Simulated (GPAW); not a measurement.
# Core-hole calculation of the Li K edge in LiMnO2 (C2/m), part 2 of 3

Aim: the near-edge shape at the Li K edge of LiMnO2 (C2/m), and what the core hole does to it.

GPAW 26.7.0; X-ray absorption from dipole matrix elements to empty bands, plane-wave PAW LDA+U.

So far. Step 2 (The field without a hole): The mesh shows a gap of 2.18 eV, so the hole is first treated in a charged cell, without the excited electron. Step 3 (Spectrum without a core hole, Li atom 7): Main maxima below 24 eV (height): 0.2 eV (0.11), 2.8 eV (0.14) and 12.7 eV (2.61). A K edge sees empty p states on the absorber.

### 4. Reference energy of the supercell

Level of this step: plane-wave PAW DFT, LDA+U, self-consistent field (GPAW).

The photon energy needs a difference of total energies, so the cell and mesh of the coming hole run are first run without a hole.

scf.py

```python
import numpy as np
from ase import Atoms
from ase.parallel import parprint, paropen
from gpaw import GPAW, PW, FermiDirac, Mixer, MixerDif, setup_paths
from gpaw.test import gen
setup_paths.insert(0, '.')
gen('Li', name='nch1s', xcname='LDA', corehole=(1, 0, 0), write_xml=True)
from gpaw.mpi import world
world.barrier()

atoms = Atoms('Mn4O8Li4',
    cell=[[-0.35268205, -1.40493724, -4.80625565],
     [-5.4407413, 0, 0],
     [0, 5.61974898, 0]],
    scaled_positions=[[0, 0, 0],
     [0, 0, 0.5],
     [0, 0.5, 0.75],
     [0, 0.5, 0.25],
     [0.23376538, 0.10948977, 0.80844134],
     [0.23376538, 0.10948977, 0.30844134],
     [0.23376538, 0.60948977, 0.55844134],
     [0.23376538, 0.60948977, 0.05844134],
     [0.76623462, 0.39051023, 0.94155866],
     [0.76623462, 0.39051023, 0.44155866],
     [0.76623462, 0.89051023, 0.69155866],
     [0.76623462, 0.89051023, 0.19155865],
     [0.5, 0.75, 0.875],
     [0.5, 0.75, 0.375],
     [0.5, 0.25, 0.625],
     [0.5, 0.25, 0.125]],
    magmoms=[4.0, 4.0, -4.0, -4.0, 0.0, 0.0, 0.0, 0.0, 0.0, 0.0, 0.0, 0.0, 0.0, 0.0, 0.0, 0.0],
    pbc=True)
atoms.calc = calc = GPAW(legacy_gpaw=True, mode=PW(500, force_complex_dtype=True), xc='LDA', setups={'Mn': ':d,3.9', 12: 'nch1s'},
    kpts={'size': (3, 2, 2), 'gamma': True}, occupations=FermiDirac(0.02),
    charge=0, mixer=MixerDif(0.05, 8, 50), maxiter=150,
    convergence={'density': 0.0001, 'eigenstates': 1e-6}, txt='scf.txt')
energy = atoms.get_potential_energy() + calc.get_reference_energy()
ef = calc.get_fermi_level()
out = dict(energy=energy, fermi=ef, forces=atoms.get_forces().tolist(), magmoms=atoms.get_magnetic_moments().tolist())
parprint(f'all-electron energy {energy:.4f} eV, Fermi level {ef:.4f} eV')
ev = np.array([[calc.get_eigenvalues(k, s) for k in range(len(calc.get_ibz_k_points()))] for s in range(calc.get_number_of_spins())])
out['homo'], out['lumo'], out['counts'] = ev[ev < ef].max(), ev[ev > ef].min(), sorted(set((ev < ef).sum((0, 2)).tolist()))
out['filled'] = (ev[:, 0] < ef).sum(1).tolist()
import json
with paropen('out.json', 'w') as f:
    json.dump(out, f)
```

Started as:

```bash
OMP_NUM_THREADS=1 mpirun -n 4 gpaw python scf.py
```

Numbers of over 12 decimals in the logs are rounded to 6 here.

Output:

```text
Input parameters:
  convergence: {density: 0.0001,
                eigenstates: 1e-06}
  kpts: {gamma: True,
         size: (3, 2, 2)}
  maxiter: 150
  mixer: {backend: pulay,
          beta: 0.05,
          method: difference,
          nmaxold: 8,
          weight: 50}
  mode: {ecut: 500.0,
         force_complex_dtype: True,
         name: pw}
  occupations: {fixmagmom: False,
                name: fermi-dirac,
[...]
2s(1) :    -0.105610     0.995217
*s    :     0.894390
2p(0) :    -0.041382     0.995581
*p    :     0.958618
*d    :     0.000000
--------------------------------

Diagonalizing with gridspacing h=0.050

state   all-electron     PAW
-------------------------------
2s:      -0.105610    -0.105589
2p:      -0.041382    -0.041286
*d:                    0.026692
*f:                    0.061621
-------------------------------
all-electron energy -142962.6005 eV, Fermi level 6.2879 eV
[key lines of the parts left out:]
Converged after 17 iterations.
Dipole moment: (0.002720, -0.001168, 0.000000) |e|*Ang
Free energy:   -119.012880
Fermi level: 6.28785
```

It took 20 s on 4 MPI ranks of AMD EPYC 9R45 (Zen 5), shared host; peak memory 0.39 GiB.

Reference energy: -142962.601 eV with the cores included.

### 5. Spectrum with FCH, Li atom 7

The holes are 5.0 Å apart. In GPAW the data set carries the hole's charge, so charge=0 means a charged cell and charge=-1 a neutral one. The excited electron is left out and a uniform background balances the charge. After the field has converged, empty bands are computed with the density fixed and the dipole matrix elements are summed.

xas.py

```python
import numpy as np
from ase import Atoms
from ase.parallel import parprint, paropen
from gpaw import GPAW, PW, FermiDirac, Mixer, MixerDif, setup_paths
from gpaw.test import gen
setup_paths.insert(0, '.')
gen('Li', name='fch1s', xcname='LDA', corehole=(1, 0, 1), write_xml=True)
from gpaw.mpi import world
world.barrier()

atoms = Atoms('Mn4O8Li4',
    cell=[[-0.35268205, -1.40493724, -4.80625565],
     [-5.4407413, 0, 0],
     [0, 5.61974898, 0]],
    scaled_positions=[[0, 0, 0],
     [0, 0, 0.5],
     [0, 0.5, 0.75],
     [0, 0.5, 0.25],
     [0.23376538, 0.10948977, 0.80844134],
     [0.23376538, 0.10948977, 0.30844134],
     [0.23376538, 0.60948977, 0.55844134],
     [0.23376538, 0.60948977, 0.05844134],
     [0.76623462, 0.39051023, 0.94155866],
     [0.76623462, 0.39051023, 0.44155866],
     [0.76623462, 0.89051023, 0.69155866],
     [0.76623462, 0.89051023, 0.19155865],
     [0.5, 0.75, 0.875],
     [0.5, 0.75, 0.375],
     [0.5, 0.25, 0.625],
     [0.5, 0.25, 0.125]],
    magmoms=[4.0, 4.0, -4.0, -4.0, 0.0, 0.0, 0.0, 0.0, 0.0, 0.0, 0.0, 0.0, 0.0, 0.0, 0.0, 0.0],
    pbc=True)
atoms.calc = calc = GPAW(legacy_gpaw=True, mode=PW(500, force_complex_dtype=True), xc='LDA', setups={'Mn': ':d,3.9', 12: 'fch1s'},
    kpts={'size': (3, 2, 2), 'gamma': True}, occupations=FermiDirac(0.02),
    charge=0, mixer=MixerDif(0.05, 8, 50), maxiter=150,
    convergence={'density': 0.0001, 'eigenstates': 1e-6}, txt='scf.txt')
energy = atoms.get_potential_energy() + calc.get_reference_energy()
ef = calc.get_fermi_level()
out = dict(energy=energy, fermi=ef, forces=atoms.get_forces().tolist(), magmoms=atoms.get_magnetic_moments().tolist())
parprint(f'all-electron energy {energy:.4f} eV, Fermi level {ef:.4f} eV')
ev = np.array([[calc.get_eigenvalues(k, s) for k in range(len(calc.get_ibz_k_points()))] for s in range(calc.get_number_of_spins())])
out['homo'], out['lumo'], out['counts'] = ev[ev < ef].max(), ev[ev > ef].min(), sorted(set((ev < ef).sum((0, 2)).tolist()))
out['filled'] = (ev[:, 0] < ef).sum(1).tolist()

from ase.units import Ha
from gpaw.xas import dipole_matrix_elements
nb = int(calc.get_number_of_electrons() / 2) + 110
top, nb = nb, nb + 8 + nb // 12
nscf = calc.fixed_density(kpts={'size': (3, 3, 3), 'gamma': True}, nbands=nb,
    convergence={'bands': top, 'eigenstates': 5e-3}, maxiter=60, txt='nscf.txt')
cell = atoms.cell.array
ops = [cell.T @ U.T @ np.linalg.inv(cell.T) for U in nscf.wfs.kd.symmetry.op_scc]
filled = [56, 56]  # bands filled in the ground state, by spin
E = np.arange(-6, 34, 0.1)
fwhm = np.interp(E, [4, 25], [0.9, 3.5])
Y, X, zero, highest = 0, 0, 1e9, 1e9
for spin in range(nscf.get_number_of_spins()):
    wfs = nscf.wfs
    mine = wfs.bd.get_slice()  # this rank's bands
    A = dipole_matrix_elements(wfs.setups[12])
    eps = np.zeros((wfs.kd.nibzkpts, nb))
    d = np.zeros((3, A.shape[1], wfs.kd.nibzkpts, nb), complex)
    for kpt in wfs.kpt_u:
        if kpt.s == spin and 12 in kpt.P_ani:
            eps[kpt.k, mine] = kpt.eps_n * Ha
            d[:, :, kpt.k, mine] = (kpt.weight * wfs.nspins / 2) ** 0.5 * np.inner(A, kpt.P_ani[12])
    world.sum(eps)
    world.sum(d)
    T = np.einsum('amkn,bmkn->abkn', d, d.conj()).real
    T = sum(np.einsum('ai,ijkn,bj->abkn', R, T, R) for R in ops) / len(ops)
    empty = np.ones_like(eps, bool) & (np.arange(nb) >= filled[spin])
    zero, highest = min(zero, eps[empty].min()), min(highest, eps[:, top - 1].min())
    lines = [(eps, T, empty)] if spin == 0 else lines + [(eps, T, empty)]
for eps, T, empty in lines:
    f = np.einsum('aakn->akn', T).reshape(3, -1)
    x = eps.ravel() - zero
    w = np.interp(x, E, fwhm) / 2.35482
    g = np.exp(-0.5 * ((E[:, None] - x) / w) ** 2) / (w * (2 * np.pi) ** 0.5)
    Y = Y + (f * empty.ravel()) @ g.T
    X = X + (f * ~empty.ravel()) @ g.T
out.update(E=E.round(2).tolist(), xas=Y.tolist(), xes=X.tolist(), zero=zero, valid=highest - zero, nk=len(eps), nb=nb)
for i in range(0, len(E), 10):
    parprint(f'{E[i]:7.2f}', *(f'{v:10.3e}' for v in Y[:, i]))
import json
with paropen('out.json', 'w') as f:
    json.dump(out, f)
```

Started as:

```bash
OMP_NUM_THREADS=1 mpirun -n 4 gpaw python xas.py
```

Output:

```text
Input parameters:
  convergence: {density: 0.0001,
                eigenstates: 1e-06}
  kpts: {gamma: True,
         size: (3, 2, 2)}
  maxiter: 150
  mixer: {backend: pulay,
          beta: 0.05,
          method: difference,
          nmaxold: 8,
          weight: 50}
  mode: {ecut: 500.0,
         force_complex_dtype: True,
         name: pw}
  occupations: {fixmagmom: False,
                name: fermi-dirac,
                width: 0.02}
  setups: {12: fch1s,
           Mn: :d,3.9}

Initialize ...

[... PAW data sets ...]

Reference energy: -142776.199029  # eV

Spin-polarized calculation.
Initial magnetic moment: 0.000000

[... convergence settings ...]
Symmetries present (total): 1
  [... symmetry matrices ...]

12 k-points: 3 x 2 x 2 Monkhorst-Pack grid + [0.000000,1/4,1/4]
8 k-points in the irreducible part of the Brillouin zone
       k-points in crystal coordinates                weights
   0:     0.00000000    0.00000000    0.00000000          1/12
   1:     0.00000000    0.00000000    0.50000000          1/12
   2:     0.00000000    0.50000000    0.00000000          1/12
   3:     0.00000000    0.50000000    0.50000000          1/12
   4:     0.33333333    0.00000000    0.00000000          2/12
   5:     0.33333333    0.00000000    0.50000000          2/12
   6:     0.33333333    0.50000000    0.00000000          2/12
   7:     0.33333333    0.50000000    0.50000000          2/12

Wave functions: Plane wave expansion
  Cutoff energy: 500.000 eV
  Number of coefficients (min, max): 3715, 3748
  Pulay-stress correction: 0.000000 eV/Ang^3 (de/decut=0.000000)
  Using FFTW library
  Wavefunction extrapolation:
    Improved wavefunction reuse through dual PAW basis

Occupation numbers: Fermi-Dirac:
  width: 0.0200  # eV

Eigensolver
   Davidson(niter=2)

Densities:
  Coarse grid: 27*30*30 grid
  Fine grid: 54*60*60 grid
  Total Charge: 1.000000

Density mixing:
  Method: difference
  Backend: pulay
  Linear mixing parameter: 0.05
  old densities: 8
  Width of damping distribution: 1.1
  Damping of long wavelength oscillations: 50

[... Hamiltonian set-up ...]
Number of atoms: 16
Number of atomic orbitals: 100
Number of bands in calculation: 72
Number of valence electrons: 112
Bands to converge: occupied

... initialized

Initializing position-dependent things.

Density initialized from atomic densities
Creating initial wave functions:
  72 bands from LCAO basis set

               Mn    Mn
              Mn    O
            LO     Mn
           O     LiO
          Li    O
         O      Li
       O      O

Atomic positions and initial magnetic moments

Positions:
   0 Mn     0.000000    0.000000    0.000000    ( 0.0000,  0.0000,  4.0000)
   1 Mn     0.000000    2.809874    0.000000    ( 0.0000,  0.0000,  4.0000)
   2 Mn    -2.720371    4.214812    0.000000    ( 0.0000,  0.0000, -4.0000)
   3 Mn    -2.720371    1.404937    0.000000    ( 0.0000,  0.0000, -4.0000)
   4 O     -0.678150    4.214812   -1.123536    ( 0.0000,  0.0000,  0.0000)
   5 O     -0.678150    1.404937   -1.123536    ( 0.0000,  0.0000,  0.0000)
   6 O     -3.398521    2.809874   -1.123536    ( 0.0000,  0.0000,  0.0000)
[...]
13 Li    -4.256897    1.404937   -2.403128    ( 0.0000,  0.0000,  0.0000)
  14 Li    -1.536526    2.809874   -2.403128    ( 0.0000,  0.0000,  0.0000)
  15 Li    -1.536526    0.000000   -2.403128    ( 0.0000,  0.0000,  0.0000)

Unit cell:
           periodic     x           y           z      points  spacing
  1. axis:    yes   -0.352682   -1.404937   -4.806256    27     0.1780
  2. axis:    yes   -5.440741    0.000000    0.000000    30     0.1809
  3. axis:    yes    0.000000    5.619749    0.000000    30     0.1798

  Lengths:   5.019793   5.440741   5.619749
  Angles:   90.000000 106.253012  85.971178

Effective grid spacing dv^(1/3) = 0.1822

iter:   1  -144.342679                   -0.0000
[...]
iter:  18  -139.521451c  -6.34c -3.95    -0.0000
iter:  19  -139.521453c  -6.85c -4.36c   -0.0000

Converged after 19 iterations.

Dipole moment: (-0.365979, 1.264351, -0.001580) |e|*Ang

Total magnetic moment: (0.000000, 0.000000, -0.000000)
Local magnetic moments:
   0 Mn ( 0.000000,  0.000000,  3.723048)
   1 Mn ( 0.000000,  0.000000,  3.715711)
   2 Mn ( 0.000000,  0.000000, -3.722025)
   3 Mn ( 0.000000,  0.000000, -3.708978)
   4 O  ( 0.000000,  0.000000, -0.026338)
   5 O  ( 0.000000,  0.000000, -0.041721)
   6 O  ( 0.000000,  0.000000,  0.035857)
   7 O  ( 0.000000,  0.000000,  0.035950)
   8 O  ( 0.000000,  0.000000,  0.040414)
   9 O  ( 0.000000,  0.000000,  0.042667)
  10 O  ( 0.000000,  0.000000, -0.020656)
  11 O  ( 0.000000,  0.000000, -0.020356)
  12 Li ( 0.000000,  0.000000, -0.045936)
  13 Li ( 0.000000,  0.000000,  0.000002)
  14 Li ( 0.000000,  0.000000,  0.000161)
  15 Li ( 0.000000,  0.000000, -0.000133)

Energy contributions relative to reference atoms: (reference = -142776.199029)

Kinetic:        +82.391643
Potential:      -96.891620
External:        +0.000000
XC:            -125.337235
Entropy (-ST):   +0.000000
Local:           +0.315759
SIC:             +0.000000
--------------------------
Free energy:   -139.521453
Extrapolated:  -139.521453

Spin contamination: 8.336128 electrons
Showing only first 2 kpts
                      Up                     Down
 Kpt  Band  Eigenvalues  Occupancy  Eigenvalues  Occupancy
  0    54      4.41502    1.00000      4.40315    1.00000
  0    55      4.70602    1.00000      4.70797    1.00000
  0    56      7.46990    0.00000      7.44982    0.00000
  0    57      7.68673    0.00000      7.68851    0.00000

  1    54      4.41718    1.00000      4.41252    1.00000
  1    55      4.54344    1.00000      4.54546    1.00000
  1    56      7.04274    0.00000      6.98972    0.00000
  1    57      7.24052    0.00000      7.24229    0.00000

Fermi level: 5.80742

Gap: 1.998 eV
Transition (v -> c):
  (s=1, k=4, n=55, [0.33, 0.00, 0.00]) -> (s=1, k=5, n=56, [0.33, 0.00, 0.50])
Direct/indirect transitions are different
Direct gap: 2.173 eV
Transition at: (s=1, k=5, n=55, [0.33, 0.00, 0.50])

Forces in eV/Ang:
  0 Mn   -0.32521    0.35476   -0.34477
  1 Mn   -0.39999   -0.35917   -0.04370
  2 Mn    0.34638   -0.35547    0.33585
  3 Mn    0.40576    0.36113    0.03447
  4 O     0.88757   -0.03932   -0.48724
  5 O     0.09730    0.04341    0.47487
  6 O    -0.70737    1.08998   -0.83707
[...]
13 Li    0.00000    0.00023    0.00038
 14 Li   -0.00106   -0.16771    0.00997
 15 Li    0.00034    0.16778   -0.00814
Scalar-relativistic atomic LDA calculation for Li (Lithium, Z=3)
Core hole in 1s state (1s occupation: 1.0)
300 radial gridpoints.
|------------------------------------------------|
|------------------------------------------------|
[... the atom generator's iteration count ...]

Energy contributions:
-------------------------
Kinetic:       +4.802428
XC:            -0.868730
Potential:     -8.792701
-------------------------
Total:         -4.859003

state      eigenvalue         ekin         rmax
-----------------------------------------------
1s^1.0 :    -3.111117     4.172383        0.342
2s^1.0 :    -0.451969     0.630045        2.146
2p^0.0 :    -0.373048     0.566752        1.896
-----------------------------------------------
(units: Bohr and Hartree)

Generating PAW setup
Kinetic energy of the core from tauc = 4.172937
Cutoffs:
rc(s)=2.000
rc(p)=2.000
rc(d)=2.000
rc(vbar)=1.800
rc(comp)=2.000
rc(nct)=2.000

Kinetic energy of the core states: 4.172383
Charge: 1.0
Core electrons: 1.0
Valence electrons: 1.0
Pseudo-core charge: 0.040575
Shape function alpha=2.500
Pseudo-electron charge 1.068451
state    eigenvalue         norm
--------------------------------
2s(1) :    -0.451969     1.027876
*s    :     0.548031
2p(0) :    -0.373048     0.945113
*p    :     0.626952
*d    :     0.000000
--------------------------------

Diagonalizing with gridspacing h=0.050

state   all-electron     PAW
-------------------------------
2s:      -0.451969    -0.451984
2p:      -0.373048    -0.373160
*d:                   -0.093511
*f:                   -0.020693
-------------------------------
all-electron energy -142915.7205 eV, Fermi level 5.8074 eV
  -6.00  2.984e-58  3.338e-58  4.572e-58
  -5.00  7.457e-42  8.258e-42  1.143e-41
  -4.00  2.055e-28  2.236e-28  3.156e-28
  -3.00  6.371e-18  6.752e-18  9.864e-18
  -2.00  2.298e-10  2.366e-10  3.634e-10
  -1.00  1.011e-05  1.095e-05  1.672e-05
  -0.00  5.768e-04  1.152e-03  1.026e-03
[...]
31.00  2.853e-03  2.396e-03  2.105e-03
  32.00  2.752e-03  2.205e-03  1.972e-03
  33.00  2.629e-03  1.969e-03  1.887e-03
```

Elapsed: 57 s, on 4 MPI ranks; peak memory 0.59 GiB.

The Li K spectrum, Li atom 7, full core hole (charged cell) (energy from the lowest empty level; intensity scaled to a mean of 1 over the first 20 eV; polarised curves are means over the symmetry-equivalent atoms):

| E (eV) | isotropic | ε ∥ x | ε ∥ y | ε ∥ z |
| --- | --- | --- | --- | --- |
| -2.00 | 0.00 | 0.00 | 0.00 | 0.00 |
| -1.25 | 0.00 | 0.00 | 0.00 | 0.00 |
| -0.50 | 0.04 | 0.03 | 0.04 | 0.05 |
| 0.25 | 0.18 | 0.10 | 0.27 | 0.17 |
| 1.00 | 0.05 | 0.02 | 0.11 | 0.03 |
| 1.75 | 0.15 | 0.19 | 0.09 | 0.18 |
| 2.50 | 0.46 | 0.49 | 0.28 | 0.62 |
| 3.25 | 0.33 | 0.29 | 0.47 | 0.24 |
| 4.00 | 1.03 | 1.50 | 0.48 | 1.11 |
| 4.75 | 3.16 | 4.38 | 2.19 | 2.92 |
| 5.50 | 3.52 | 3.51 | 4.14 | 2.90 |
| 6.25 | 2.23 | 1.85 | 2.55 | 2.30 |
| 7.00 | 1.47 | 1.18 | 1.49 | 1.75 |
| 7.75 | 1.99 | 1.71 | 1.91 | 2.36 |
| 8.50 | 2.31 | 1.96 | 2.24 | 2.75 |
| 9.25 | 1.83 | 1.72 | 1.65 | 2.12 |
| 10.00 | 1.22 | 1.43 | 1.11 | 1.12 |
| 10.75 | 1.10 | 1.34 | 1.30 | 0.68 |
| 11.50 | 1.08 | 1.11 | 1.49 | 0.66 |
| 12.25 | 0.91 | 0.68 | 1.30 | 0.74 |
| 13.00 | 0.72 | 0.35 | 1.02 | 0.80 |
| 13.75 | 0.58 | 0.25 | 0.76 | 0.73 |
| 14.50 | 0.42 | 0.24 | 0.49 | 0.53 |
| 15.25 | 0.29 | 0.24 | 0.28 | 0.36 |
| 16.00 | 0.23 | 0.24 | 0.19 | 0.27 |
| 16.75 | 0.23 | 0.25 | 0.19 | 0.25 |
| 17.50 | 0.25 | 0.28 | 0.22 | 0.24 |
| 18.25 | 0.27 | 0.32 | 0.26 | 0.23 |
| 19.00 | 0.29 | 0.35 | 0.28 | 0.25 |
| 19.75 | 0.32 | 0.38 | 0.30 | 0.28 |
| 20.50 | 0.36 | 0.41 | 0.33 | 0.34 |
| 21.25 | 0.40 | 0.44 | 0.37 | 0.40 |
| 22.00 | 0.44 | 0.47 | 0.41 | 0.46 |
| 22.75 | 0.47 | 0.49 | 0.44 | 0.49 |
| 23.50 | 0.50 | 0.52 | 0.46 | 0.51 |
| 24.25 | 0.52 | 0.56 | 0.48 | 0.53 |
| 25.00 | 0.56 | 0.61 | 0.50 | 0.56 |
| 25.75 | 0.57 | 0.62 | 0.51 | 0.59 |
| 26.50 | 0.57 | 0.60 | 0.50 | 0.61 |
| 27.25 | 0.54 | 0.55 | 0.48 | 0.59 |
| 28.00 | 0.50 | 0.52 | 0.45 | 0.54 |
| 28.75 | 0.47 | 0.50 | 0.44 | 0.48 |
| 29.50 | 0.45 | 0.49 | 0.43 | 0.43 |
| 30.25 | 0.43 | 0.49 | 0.42 | 0.38 |
| 31.00 | 0.42 | 0.48 | 0.41 | 0.36 |
| 31.75 | 0.40 | 0.47 | 0.38 | 0.34 |

Main maxima below 24 eV (height): 0.2 eV (0.18), 2.7 eV (0.48), 5.3 eV (3.59) and 8.4 eV (2.32). 

The hole costs E(hole) − E(ground) = 46.88 eV, and the lowest empty level of the hole cell on the spectrum's mesh lies at 6.96 eV, which puts the zero at 53.84 eV.

### 6. Cell without a hole, the energy reference

The cell and mesh change for the next run, so it gets a reference energy of its own.

scf.py

```python
import numpy as np
from ase import Atoms
from ase.parallel import parprint, paropen
from gpaw import GPAW, PW, FermiDirac, Mixer, MixerDif, setup_paths
from gpaw.test import gen
setup_paths.insert(0, '.')
gen('Li', name='nch1s', xcname='LDA', corehole=(1, 0, 0), write_xml=True)
from gpaw.mpi import world
world.barrier()

atoms = Atoms('Mn2O4Li2',
    cell=[[0, 2.80987449, 0],
     [-0.35268205, -1.40493724, -4.80625565],
     [-5.4407413, 0, 0]],
    scaled_positions=[[0, 0, 0],
     [0.5, 0, 0.5],
     [0.61688269, 0.23376538, 0.10948977],
     [0.11688269, 0.23376538, 0.60948977],
     [0.88311731, 0.76623462, 0.39051023],
     [0.38311731, 0.76623462, 0.89051023],
     [0.75, 0.5, 0.75],
     [0.25, 0.5, 0.25]],
    magmoms=[4.0, -4.0, 0.0, 0.0, 0.0, 0.0, 0.0, 0.0],
    pbc=True)
atoms.calc = calc = GPAW(legacy_gpaw=True, mode=PW(500, force_complex_dtype=True), xc='LDA', setups={'Mn': ':d,3.9', 6: 'nch1s'},
    kpts={'size': (4, 4, 2), 'gamma': True}, occupations=FermiDirac(0.02),
    charge=0, mixer=MixerDif(0.05, 8, 50), maxiter=150,
    convergence={'density': 0.0001, 'eigenstates': 1e-6}, txt='scf.txt')
energy = atoms.get_potential_energy() + calc.get_reference_energy()
ef = calc.get_fermi_level()
out = dict(energy=energy, fermi=ef, forces=atoms.get_forces().tolist(), magmoms=atoms.get_magnetic_moments().tolist())
parprint(f'all-electron energy {energy:.4f} eV, Fermi level {ef:.4f} eV')
ev = np.array([[calc.get_eigenvalues(k, s) for k in range(len(calc.get_ibz_k_points()))] for s in range(calc.get_number_of_spins())])
out['homo'], out['lumo'], out['counts'] = ev[ev < ef].max(), ev[ev > ef].min(), sorted(set((ev < ef).sum((0, 2)).tolist()))
out['filled'] = (ev[:, 0] < ef).sum(1).tolist()
import json
with paropen('out.json', 'w') as f:
    json.dump(out, f)
```

Started as:

```bash
OMP_NUM_THREADS=1 mpirun -n 4 gpaw python scf.py
```

Output:

```text
Input parameters:
  convergence: {density: 0.0001,
                eigenstates: 1e-06}
  kpts: {gamma: True,
         size: (4, 4, 2)}
  maxiter: 150
  mixer: {backend: pulay,
          beta: 0.05,
          method: difference,
          nmaxold: 8,
          weight: 50}
  mode: {ecut: 500.0,
         force_complex_dtype: True,
         name: pw}
  occupations: {fixmagmom: False,
                name: fermi-dirac,
[...]
--------------------------------
2s(1) :    -0.105610     0.995217
*s    :     0.894390
2p(0) :    -0.041382     0.995581
*p    :     0.958618
*d    :     0.000000
--------------------------------

Diagonalizing with gridspacing h=0.050

state   all-electron     PAW
-------------------------------
2s:      -0.105610    -0.105589
2p:      -0.041382    -0.041286
*d:                    0.026692
*f:                    0.061621
-------------------------------
all-electron energy -71481.3313 eV, Fermi level 5.5220 eV
[key lines of the parts left out:]
Converged after 16 iterations.
Dipole moment: (0.002693, -0.000136, 0.000000) |e|*Ang
Free energy:    -59.537431
Fermi level: 5.52199
```

Elapsed: 10 s, on 4 MPI ranks; peak memory 0.28 GiB.

(Continued in part 3 of 3.)

[Banner, clock and machine lines of the logs are left out without a mark of their own.]

[Logs are printed without paths, hosts, clocks, repeated set-up lines and the standing remarks that a program may print on its own settings, such as how far it seeks lower states.]

[Hosts, paths, dates, database ids (printed as entryN), source tags and the programs' standing remarks are cut or masked in the printed files.]

[Lists of maxima count a maximum above −3 eV only where it reaches 4 % of the highest in the window and stands out from its surroundings by 2 % of it (1.5 % where it reaches 55 %); shoulders and weaker maxima are passed over, and of the rest the first, up to two pre-edge ones and the few strongest are named.]
